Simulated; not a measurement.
# The antisite B_Ga in GaBO3 (R-3c) at charge −1, part 2 of 2

One charge state (−1) of a antisite in GaBO3 (R-3c), run in a cell of 80 host atoms with 1 Ga taken out and 1 B put in.

Plane-wave PAW DFT, PBEsol; relaxation and single points of a defect supercell at fixed charge in a uniform background.

So far. Step 2 (Relaxing the atoms, PBEsol): Among the atoms that came to bonding distance: O27–B72 1.40 Å (from 1.99); O38–B72 1.40 Å (from 1.99); O70–B72 1.41 Å (from 1.99).

## 3. Single point

Level of this step: plane-wave PAW DFT, PBEsol; single point of a charged defect supercell on the structure relaxed with PBEsol.

Defect states can disperse in a cell of this size, so the energy is taken again at a 2×2×2 shifted mesh, on the relaxed structure. This run also reports how far each state near the gap is spread, and the spin density at the nuclei.

The sampling is now a 2×2×2 shifted mesh.

Contents of qm1_M1.point/input.yaml:

```yaml
crystal:
  checkpoint: "../qm1_M1.relax.run"
  host: checkpoint
total_charge: -1
basis:
  ecutwfc: 420
  xc_grid: 2
hamiltonian:
  xc: pbesol
kpoints:
  mp_grid: { grid: [2, 2, 2], shift: [0.5, 0.5, 0.5] }
magnetization:
  spin_polarized: true
  initial_magnetization: 1
  spin_locking: { lock_magnetization: hard }
scf:
  occupations: { method: fermi_dirac, width: 0.01 }
  max_iter: 80
output:
  forces: true
  eigenvalues: true
  charged_corrections:
    epsilon: [3.9, 3.9, 3.48]
    static_epsilon: [10.39, 10.39, 11.08]
    defect_position: [0.5, 0.5, 0.5]
  eigenstates: { localisation: true }
  populations: true
  efg: {}
  band_densities: [{ bands: [v1, v1] }, { bands: [c1, c1] }]
  write_density: true
  write_potential: true
  volumetric_format: npy
checkpoint:
  read: "../qm1_M1.relax.run"
  write: "../qm1_M1.point.run"
  compress: false
  write_wavefunctions: false
  write_every: 100000
```

The run is started by

```
> dft run input.yaml --threads 4 --pin off --max-ram 7536MiB --backend cpu --events-out ev --progress --plain --runs-dir out
```

Numbers of over 12 decimals in the logs are rounded to 6 here.

The program printed:

```text
[...]
crystal.checkpoint: the structure is that of <dir>, a `relax` run, at its step 11: its result, under pbesol at a charge of -1 e; 80 atoms read, 0 with a starting moment; crystal.structure_sha256 for this input is
[...]
Crystal: 80 atoms, lattice volume = 688.139 Å³
Basis set: ecut = 420 eV, 13447 PW (Γ), exchange–correlation on 150×150×150 points (8 copies of the dense FFT grid, shifted against one another)
Bands: 348, of which v1, the nominal top of the filled ones, is band 268 counted from 1 (267 counted from 0)
Symmetry: 1 space group operations
[...]
k-points: 4 of 8 (time reversal used)
[...]
Stability of the state it starts from, as read at its close in the collinear treatment: not read negative (Ritz values of 1 − χ₀K, real part plus size of imaginary part, from 1.1 to 1.2, by its mixing steps under no symmetry); [...]
Starting moments: Σ|m| = 1 μB on 80 of 80 sites; this step starts from the density that it was given
[...]
iter 1 solved again at ethr=5.55e-6 eV; its pass at ethr=3.10e-3 eV (dr2=2.97e-2 eV) is discarded
[...]
SCF iter   9: F=-85702.824799 eV  HF=-85702.824799 eV  |F-HF|=1.32e-9  |Δ(HF+E_count)|=   5.88e-9  Δρ=3.60e-7 (↑3.60e-7 ↓3.23e-7)  dr2=2.20e-9  dr2_m=3.85e-11  M=1.000 μB ∫|m|=1.110 μB  ethr=2.47e-12  ⟨swp⟩=6.8  Hψ=13143  notcnv=0
SCF 1 converged in 9 iterations: F = -85702.824799 eV  dr2 = 2.20e-9
[...]
SCF converged after 9 iterations
[...]
Magnetization: 1.0000 μB (268.0000 up, 267.0000 down)
Absolute magnetization: 1.0257 μB (∫|ρ↑−ρ↓|, with the PAW one-centre terms)
[...]
Per-site moments (μB) at R_I (Å): [(0.013173, 0.816196), (0.00900705, 0.813124), (0.00252164, 0.566959), [... 77 left out ...]
Free energy (F): -85702.824799 eV
[...]
Internal energy: -85702.820081 eV  (E = F + TS)
E sigma→0 (E₀):  -85702.822440 eV
Entropy (-TS):   -0.004718 eV (-0.059 meV/atom)
Fermi energy:    11.953997 (↑ 12.325232, ↓ 9.705496) eV
[...]
--- Forces (eV/Å), atoms counted from 1 ---
  atom   1  Ga    -0.00388935     0.01371912    -0.03455750
  atom   2  Ga     0.02846747    -0.03502352    -0.00273442
  [... 11 atoms left out ...]
  atom  14  B     -0.02463860     0.04755831     0.04089497
  atom  15  O      0.02080279     0.01866849     0.03026941
  [... 11 atoms left out ...]
  atom  27  O     -0.02328998    -0.07039618    -0.08000709
  [... 10 atoms left out ...]
  atom  38  O      0.02989677    -0.07988178     0.05411870
  [... 5 atoms left out ...]
  atom  44  B     -0.03822808     0.08448408     0.00722509
  [... 1 atom left out ...]
  atom  46  O     -0.00413829    -0.01580310     0.02446697
  [... 12 atoms left out ...]
  atom  59  O      0.01344533    -0.02449642    -0.00439735
  [... 3 atoms left out ...]
  atom  63  B     -0.04328605     0.02196483     0.02978105
  [... 6 atoms left out ...]
  atom  70  O     -0.09069971    -0.09892294     0.02249139
  [... 1 atom left out ...]
  atom  72  B      0.01770497     0.06565649    -0.01224939
  [... 8 atoms left out ...]
  max |Σ_I F_I| component: 1.25e-5 eV/Å
--- PAW observables at the nuclei: V_zz in 10²¹ V/m², potentials from the cell's mean, atoms counted from 1 ---
  [... 26 lines on atoms farther from the defect left out ...]
  atom  14  B  V_zz =    +2.454886   η = 0.5150   by run symmetry: allowed
            electrostatic potential = -324.449378 V   contact ρ = 481.706583 e/Å³   contact ρ_s (e/Å³): all electrons +0.026419, valence +0.031987
  atom  15  O  V_zz =    +7.292834   η = 0.9253   by run symmetry: allowed
[...]
atom  27  O  V_zz =    -9.043602   η = 0.8349   by run symmetry: allowed
[...]
atom  38  O  V_zz =   -10.582169   η = 0.9069   by run symmetry: allowed
[...]
atom  44  B  V_zz =    +2.487720   η = 0.3942   by run symmetry: allowed
[...]
atom  46  O  V_zz =    +7.073643   η = 0.8340   by run symmetry: allowed
[...]
atom  59  O  V_zz =    +7.005319   η = 0.8120   by run symmetry: allowed
[...]
atom  63  B  V_zz =    +2.500081   η = 0.3976   by run symmetry: allowed
[...]
atom  70  O  V_zz =    -8.750742   η = 0.9717   by run symmetry: allowed
[...]
atom  72  B  V_zz =    +2.560680   η = 0.1212   by run symmetry: allowed
[...]
F Makov-Payne    = n/a  (the rows are of the electrons' constant alone; dft place-levels tells what screens the charge)
[...]
--- Band table (eV; the first three rows and the last of 8) ---
[...]
[... further k-points left out ...]
--- Löwdin populations: 80 sites ---
  site symbol       q [e]    m [muB]
     0     Ga     12.0039     0.0346
     1     Ga     11.9978     0.0260
  [... 11 atoms left out ...]
    13      B      2.3984     0.0108
    14      O      6.5106     0.0024
  [... 11 atoms left out ...]
    26      O      6.3528     0.0053
  [... 10 atoms left out ...]
    37      O      6.3515     0.0020
  [... 5 atoms left out ...]
    43      B      2.4373     0.0079
  [... 1 atom left out ...]
    45      O      6.5060     0.0016
  [... 12 atoms left out ...]
    58      O      6.5091     0.0017
  [... 3 atoms left out ...]
    62      B      2.4442     0.0054
  [... 6 atoms left out ...]
    69      O      6.3633     0.0054
  [... 1 atom left out ...]
    71      B      2.3307     0.0223
  [... 8 atoms left out ...]
  spilling = 0.004716 (of n_electrons = 535.000000)
--- Band densities, each state counted as filled ---
  window                                       electrons  max residual (eV)  cut levels
  bands: [v1, v1]                    1.000000 + 1.000000             2.1e-4           0
  bands: [c1, c1]                    1.000000 + 1.000000             2.3e-4           0
```

Elapsed: 3.3 min, on 4 threads of Arm Neoverse V2, shared host; peak memory 4.9 GiB; 12 min of CPU time.

Under PBEsol at a 2×2×2 shifted mesh the largest force component on this structure is 0.17 eV/Å, so it isn't at rest in these settings.

States next to the filling edge at the first k-point, on the run's own zero (eigenstates.tsv). The participation number counts the atoms that a state is spread over, of 80; bands count from 0.

```csv
spin,band,energy (eV),occupation,participation,largest share on,share
down,261,7.327,1.00,20.9,O15,0.11
down,262,7.408,1.00,16.8,O77,0.15
down,263,7.423,1.00,16.8,O10,0.12
down,264,7.572,1.00,10.5,O46,0.22
down,265,7.622,1.00,5.1,O59,0.42
down,266,7.824,1.00,5.3,O46,0.30
down,267,11.586,0.00,57.1,Ga61,0.05
down,268,12.095,0.00,57.3,Ga21,0.06
down,269,12.806,0.00,16.0,B72,0.15
down,270,13.059,0.00,31.1,Ga21,0.13
down,271,13.110,0.00,47.6,Ga1,0.07
up,263,7.414,1.00,17.2,O76,0.11
up,264,7.564,1.00,10.5,O46,0.22
up,265,7.614,1.00,5.1,O59,0.42
up,266,7.817,1.00,5.3,O15,0.30
up,267,11.526,1.00,55.2,Ga61,0.05
up,268,12.038,1.00,55.7,Ga21,0.06
up,269,12.697,0.00,15.0,B72,0.16
up,270,12.997,0.00,31.3,Ga21,0.13
up,271,13.049,0.00,48.7,Ga1,0.07
up,272,13.156,0.00,35.7,B72,0.09
up,273,13.259,0.00,43.1,B14,0.06
```

Löwdin populations of the atoms near the centre, and their excess over far atoms of the same element, which can also hold differences between inequivalent host sites (the log counts sites from 0):

```csv
atom,distance from the centre (Å),electrons,excess
B72,0.90,2.331,-0.098
O70,1.74,6.363,-0.129
O27,1.81,6.353,-0.139
O38,1.82,6.351,-0.140
O59,2.10,6.509,0.017
O46,2.10,6.506,0.014
O15,2.11,6.511,0.019
B14,2.79,2.398,-0.030
```

The atoms' spheres hold 0.46 of the 1 μB, none over 0.04 μB.

Contact couplings A = (2/3) μ0 ge μB gN μN ρs / (2S h), for each element's most abundant magnetic isotope:

```csv
atom,isotope,distance from the centre (Å),contact spin density (e/Å³),A (MHz)
Ga61,69Ga,3.63,11.4,1814.0
Ga31,69Ga,3.67,6.59,1050.4
Ga21,69Ga,3.60,6.27,999.0
Ga1,69Ga,5.77,3.75,597.6
Ga32,69Ga,5.38,3.71,591.6
Ga22,69Ga,4.53,3.20,510.2
Ga42,69Ga,4.56,3.20,509.5
Ga62,69Ga,5.40,2.96,472.2
Ga12,69Ga,4.52,2.93,466.7
Ga52,69Ga,5.42,2.69,428.2
```

Spin density in the ab plane at fractional z = 0.500, through the centre, with atoms of O and Ga and B within 0.45 Å of it.

Ten even steps from '0' (-2.21 × 1e-2 e/Å³) to '9' (1.54 × 1e-2 e/Å³), each cell a mean:
```
467656655555666357655555555666
777666665665566777666655666566
666665666666555667666666666655
556665566566655566665666666665
555666555556665556666555556665
555666555666555555665555556655
556665555666655566655555666655
556665666667665556665665566665
555666677666765556666666566766
665566568756776655666666556787
766556556666799766566556656776
066655555555679876555555556772
257656655555566766655555555676
777666765565556666655655555566
666666765566555566655566655555
556665665566655555555556655555
555565555556655555555555555555
555555555555555555555555555555
556655555555555555555555566555
556665555566655555665555566665
656666566556666555666666666666
666666566666666665566567766676
666655556666666666655556666665
166655555555663266655555555661
```
Columns run along a (10.8 Å), rows up along b (10.8 Å). Atoms in or near the plane, at fractional coordinates: O at (0.28, 0.13), Ga at (0.99, 0.01), O at (0.23, 0.38), O at (0.29, 0.62), Ga at (0.00, 0.50), O at (0.21, 0.89), O at (0.77, 0.12), Ga at (0.50, 0.00), O at (0.73, 0.38), O at (0.78, 0.63), B at (0.41, 0.59), O at (0.73, 0.87).

Valence density in the ab plane at fractional z = 0.500, through the centre, with atoms of O and Ga and B within 0.45 Å of it. It is the smooth field of the valence electrons, not physical close to the nuclei.

Ten steps, logarithmic in the rise over the least value, from '_' (0 e/Å³) to '@' (30 e/Å³), each cell a mean:
```
%%##--::::----::__________::**@@%%==::::--::..__________::**
----::::--++**++::..________..--==--::::==++==::..________..
..........--++**++::________............--++**++::..______..
....______..--++==--..______......______..--++++==::______..
......________..::::....______......______..::----::..______
____..____________........______....__________........______
__________..::::........::....________..::::..__________....
..________..--++==--::::::--::..______..::====--..______....
..________..--++**++==::::--::::________::==****==..____....
..__________..==****++--::::::....______..::++**++--....::::
++::__________..--====--::......____________::--==--::::++##
@@**::......______..........____________..____..........++@@
@@%%==::::----::______________________..::--::..________::**
--==--::::==++++--..__________________..==++++--..________..
..........--++**++--..__________________::++**++--..______..
......____..--++++==::______....__________--++++==::..____..
......________::----::..______....__________..----::..______
____..____________....__________..______________......______
________..::::..__________..__________....::..__________..__
..______..::====--..______......______..--====--..______....
..________::==**++==..____......________::==****==..__......
..__________::++**++--....::::..________..--++**++--::::--::
++::__________::====--::::++**++::__________::====--::--**##
@@++::......____....::....++@@@@**::....______..::::..::**@@
```
Columns run along a (10.8 Å), rows up along b (10.8 Å). Atoms in or near the plane, at fractional coordinates: O at (0.28, 0.13), Ga at (0.99, 0.01), O at (0.23, 0.38), O at (0.29, 0.62), Ga at (0.00, 0.50), O at (0.21, 0.89), O at (0.77, 0.12), Ga at (0.50, 0.00), O at (0.73, 0.38), O at (0.78, 0.63), B at (0.41, 0.59), O at (0.73, 0.87).

Electrostatic potential energy in the ab plane at fractional z = 0.500, through the centre, with atoms of O and Ga and B within 0.45 Å of it. With pseudopotentials it is smooth inside the atoms' cores, unlike the true potential.

Ten even steps from '0' (-34 eV) to '9' (15 eV), each cell a mean:
```
444775689999864444787899999864
544672037999986544673137999986
877785002799999876785001799999
999999632689999998898610489999
999999988888999999999986688999
999999999888999999999999999999
999998889888889999888899999999
999988524665678999987436999999
999998600131037899998300588888
789999850013003799999730167655
468999997436412689999986467544
446899999999876789999999998644
444687799999999999998799999864
544673127999999999995226999987
876786101799999999998200699999
998899621489999999999831389999
999999987788999999999997788999
999999999999999999999999999999
999888899999999999988999999999
999987447999999999987447999999
999998301588888999997200588788
799999720167656799999720167545
468999985467544468999985367444
446899999998644446899999998644
```
Columns run along a (10.8 Å; values clipped at the 3rd and 97th percentile), rows up along b (10.8 Å). Atoms in or near the plane, at fractional coordinates: O at (0.28, 0.13), Ga at (0.99, 0.01), O at (0.23, 0.38), O at (0.29, 0.62), Ga at (0.00, 0.50), O at (0.21, 0.89), O at (0.77, 0.12), Ga at (0.50, 0.00), O at (0.73, 0.38), O at (0.78, 0.63), B at (0.41, 0.59), O at (0.73, 0.87).

From the caveats of place-levels on the PBEsol run of this state at a 2×2×2 shifted mesh, each cut to its opening words:

- charge −1 (1 μB): it parts from the run at its places by a charge that spreads by about 3.7 Å along one vector (1.3 Å or more is wide), by its potential at epsilon [3.9, 3.9, [...]
- charge −1 (1 μB): a band-filling correction moves a carrier to the host's band edge, which changes its energy by -0.691 eV
- charge −1 (1 μB): the host's ions (past the first shell or, of a walk that freed a part, those that it held) aren't shown at rest: they stand up to 0.145 Å off their sites, 1.13 [...]
- charge −1 (1 μB): the far atoms show a dipole or second moment of the defect's charge, for which the correction takes or leaves out 0.167 eV: further moments aren't read, and [...]
- charge −1 (1 μB): its displacements don't fall off away from the defect: farther atoms stand 0.033 Å off the host's places
- charge −1 (1 μB): its moments are held at its close (magnetization.spin_locking), by a field of 0.369 eV a Bohr magneton, and its energy and levels are of the state that this [...]

## 4. Results

| Item | Value |
| --- | --- |
| charge | −1 |
| total moment | 1.00 μB, locked in the input |
| energy gained in the first finished relaxation of this state as set up | 4.25 eV, from the randomly displaced start |
| largest displacement from the ideal sites | 0.91 Å |
| neighbours of B72 | O 1.40, O 1.40, O 1.41, B 2.26, B 2.38, O 2.45 Å |
| move of B72 off its site | 0.90 Å |
| states at the filling edge | filled in part |

At charge −1 the cell relaxes by 4.25 eV from its start (a figure that depends in part on that start) in its first finished relaxation; after the last one (PBEsol) atoms stand up to 0.91 Å from the ideal sites. place-levels (PBEsol) holds charge −1 at 1 μB, and puts (0/−1) at 4.17 eV (with band filling) above the valence top, with a gap of 4.17 eV. The energy fell by 4.247 eV from the randomly displaced start; against the sites as typed, B72 ends farthest off, by 0.91 Å, once the mean shift is taken out. B72 ends 0.90 Å from where it was put, so the defect's name tells the start alone. Against a neutral run at the same places, place-levels reads the difference in charge as wide (3.69 Å where it is widest against the cell, wide from 1.32 Å); the carrier so read can be that of either run. Under PBEsol at a 2×2×2 shifted mesh, some levels at the filling edge are filled in part, under a smearing of 0.01 eV. Under PBEsol at a 2×2×2 shifted mesh, the place-levels run that reads this state adds a band-filling term of -0.69 eV, which it does where it finds carriers beyond a band edge of the host. Under PBEsol the spin or a carrier reads as spread out; as far as it is, those hyperfine couplings shrink as the cell grows and aren't those of a centre alone. Limits: PBEsol makes the gap too small and tends to spread out bound carriers; force components of up to 0.17 eV/Å remain in a run at the final settings.

[Logs are printed without paths, hosts, clocks, repeated set-up lines and the standing remarks that a program may print on its own settings, such as how far it seeks lower states.]

[Hosts, paths, dates, database ids (printed as entryN), source tags and the programs' standing remarks are cut or masked in the printed files.]

[A defect's name tells the site on which it was built; relaxed atoms can leave that site.]

[For some hosts the program warned that the k-mesh of the response run may be too coarse for force constants and the static dielectric constant; such warnings are not shown here.]
